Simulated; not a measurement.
# AlCo (Pm-3m): optical mode 3 T1u, moving along [-110] against strain, fitted and tested on a withheld row

System: AlCo (Pm-3m), 1 Al and 1 Co in the cell. From the study “AlCo (Pm-3m): modes against uniaxial strain along [110]”.

Method: DFT PBEsol, scalar-relativistic, plane waves, PAW; PAW set soft_1. Settings shared by all rows: cutoff 420 eV. These are harmonic frequencies at zero temperature: anharmonic shifts, linewidths and thermal expansion are left out. The runs are without spin polarisation, although Co often carries a moment. The PAW files were made for PBE; the program adapts parts of them to the functional of the run, but their partial waves stay those of PBE, an approximation that was not tested in this session. Only the zone centre was solved, so an instability at another wavevector cannot show here.

Optical modes are counted from below at rest and tracked from member to member by their patterns, and modes that stay within 0.3 cm⁻¹ of each other stand once; labels, where given, are those at rest; the edges not held and the atoms are relaxed in each cell; all runs use 16×16×16 k points and Methfessel-Paxton smearing of 0.2 eV.

Computed values, one withheld:

```tsv
strain (%)	optical mode 3 T1u, moving along [-110] (cm⁻¹)
-4	318.97
-3	324.85
-2	330.31
-1	335.32
0	339.92
1	344.15
2	348.07
3	?
4	355.00
```

Q: Choose a law, fit it, and give the withheld optical mode 3 T1u, moving along [-110] (strain = 3 %).

**Law.** A mode that keeps its pattern shifts smoothly with strain, linearly at first; a cubic holds the slope and its change. In symbols, ω = c0 + c1 x + c2 x² + c3 x³, x in %, with optical mode 3 T1u, moving along [-110] in cm⁻¹.

**Fit.** Least squares on 8 rows gives c0 = 339.919, c1 = 4.4191, c2 = -0.18359 and c3 = 0.0053376.

```tsv
strain (%)	computed	fit	computed − fit
-4	318.97	318.964	0.006
-3	324.85	324.865	-0.015
-2	330.31	330.304	0.006
-1	335.32	335.311	0.009
0	339.92	339.919	0.001
1	344.15	344.160	-0.010
2	348.07	348.066	0.004
4	355.00	355.000	0.000
```

At zero strain the mode shifts by 4.42 cm⁻¹, or 1.3 %, for each percent of strain.

**Prediction.** At strain = 3 % the law predicts 351.668 cm⁻¹. The computed value is 351.68 cm⁻¹, 0.012 above the prediction (under 0.1 % of it). The row lies between fitted rows, so this is an interpolation. The miss is 1.5 times the rms residual of the fit, 0.008.

Wall times in the study that this comes from, which may hold more runs than are used here (PBEsol, AlCo, 2 atoms, cutoff 420 eV), all on 4 threads of Arm Neoverse V1, shared host:

| run | k-mesh | runs | wall time |
| --- | --- | --- | --- |
| cell relaxation | 14×14×14 | 1 | 3 s |
| cell relaxation | 16×16×16 | 9 | 3.5 to 16 s each |
| DFPT phonons | 16×16×16 | 9 | 8.8 to 37 s each |

[Logs are printed without paths, hosts, clocks, repeated set-up lines and the standing remarks that a program may print on its own settings, such as how far it seeks lower states.]

[Hosts, paths, dates, database ids (printed as entryN), source tags and the programs' standing remarks are cut or masked in the printed files.]
